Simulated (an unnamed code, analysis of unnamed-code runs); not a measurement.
## Li on a Zn site in ZnO: charge-transition level against experiment: cost of one run

unnamed code; plane-wave PAW DFT, PBE; relaxation of all atoms of a defect supercell. The cell holds 72 atoms.

Input file relax0/input.yaml:

```yaml
relax:
  f_tol: 0.02
  max_steps: 80
  random_displacement: { amplitude: 0.02, seed: 782 }
crystal:
  lattice:
    - [9.83855992, 0.0, 0.0]
    - [-4.91927996, 8.52044282, 0.0]
    - [0.0, 0.0, 10.58650211]
  atoms:
    - { symbol: Zn, position: [0.111111111, 0.222222222, 0.249983552] }
    - { symbol: Zn, position: [0.222222222, 0.111111111, -1.6448e-05] }
[... 25 atom lines left out ...]
    - { symbol: O, position: [0.444444444, 0.222222222, 0.439521448] }
[... 7 atom lines left out ...]
    - { symbol: O, position: [0.444444444, 0.555555556, 0.439521448] }
[... 1 atom line left out ...]
    - { symbol: Li, position: [0.555555556, 0.444444444, 0.476368575] }
[... 21 atom lines left out ...]
    - { symbol: O, position: [0.777777778, 0.555555556, 0.439521448] }
[... 11 atom lines left out ...]
    - { symbol: O, position: [0.777777778, 0.888888889, 0.939521448] }
  host:
    repeats: [3, 3, 2]
    atoms:
      - { symbol: Zn, position: [0.333333333, 0.666666667, 0.499967103] }
      - { symbol: Zn, position: [0.666666667, 0.333333333, -3.2897e-05] }
      - { symbol: O, position: [0.666666667, 0.333333333, 0.379042897] }
      - { symbol: O, position: [0.333333333, 0.666666667, 0.879042897] }
basis:
  ecutwfc: 420
  xc_grid: 2
hamiltonian:
  xc: pbe
kpoints:
  mp_grid: { grid: [1, 1, 1], shift: [0.25, 0.25, 0.25] }
magnetization:
  spin_polarized: true
  initial_magnetization: 1
  spin_locking: { lock_magnetization: hard }
scf:
  occupations: { method: fermi_dirac, width: 0.01 }
  max_iter: 120
output:
  forces: true
  charged_corrections:
    epsilon: [5.21, 5.21, 5.27]
    static_epsilon: [10.56, 10.56, 11.59]
    defect_position: [0.555556, 0.444444, 0.499984]
checkpoint:
  write: "../relax0.run"
  compress: false
  write_wavefunctions: true
  write_every: 100000
```

Command:

```bash
$ dft run input.yaml --threads 2 --pin off --max-ram 4710MiB --backend cpu --events-out ev --progress --plain --runs-dir out
```

For reference, a run of the same kind (72 atoms, 1 k-point, 392 bands and 17,351 plane waves; 33 SCF cycles) took 4 min and 2.2 GiB on the same hardware.

What time and memory should one allow on 2 threads of Arm Neoverse V1, shared host?

A cutoff of 420 eV is a sphere of radius 10.5 Å⁻¹, so a cell of 887 Å³ holds about V·G³/6π² = 17,344 plane waves. The run has 1 k-point, 392 bands, 17,351 plane waves and two spins. Taking the work of a cycle as k-points × spins × bands × plane waves, that is 2 times the reference, or 7.9 min at the reference's 33 cycles. The run needed 51 SCF cycles over 5 ionic steps, which makes it about 12 min. One copy of the wavefunctions takes 0.2 GiB at 16 bytes a coefficient, against 0.1 GiB in the reference; grids, projectors and work arrays come on top. Measured: about 14 min, with a peak of 3.8 GiB. The estimate holds within 25 %.

[Logs are printed without paths, hosts, clocks, repeated set-up lines and the standing remarks that a program may print on its own settings, such as how far it seeks lower states.]

[Hosts, paths, dates, database ids (printed as entryN), source tags and the programs' standing remarks are cut or masked in the printed files.]

[For some hosts the program warned that the k-mesh of the response run may be too coarse for force constants and the static dielectric constant; such warnings are not shown here.]
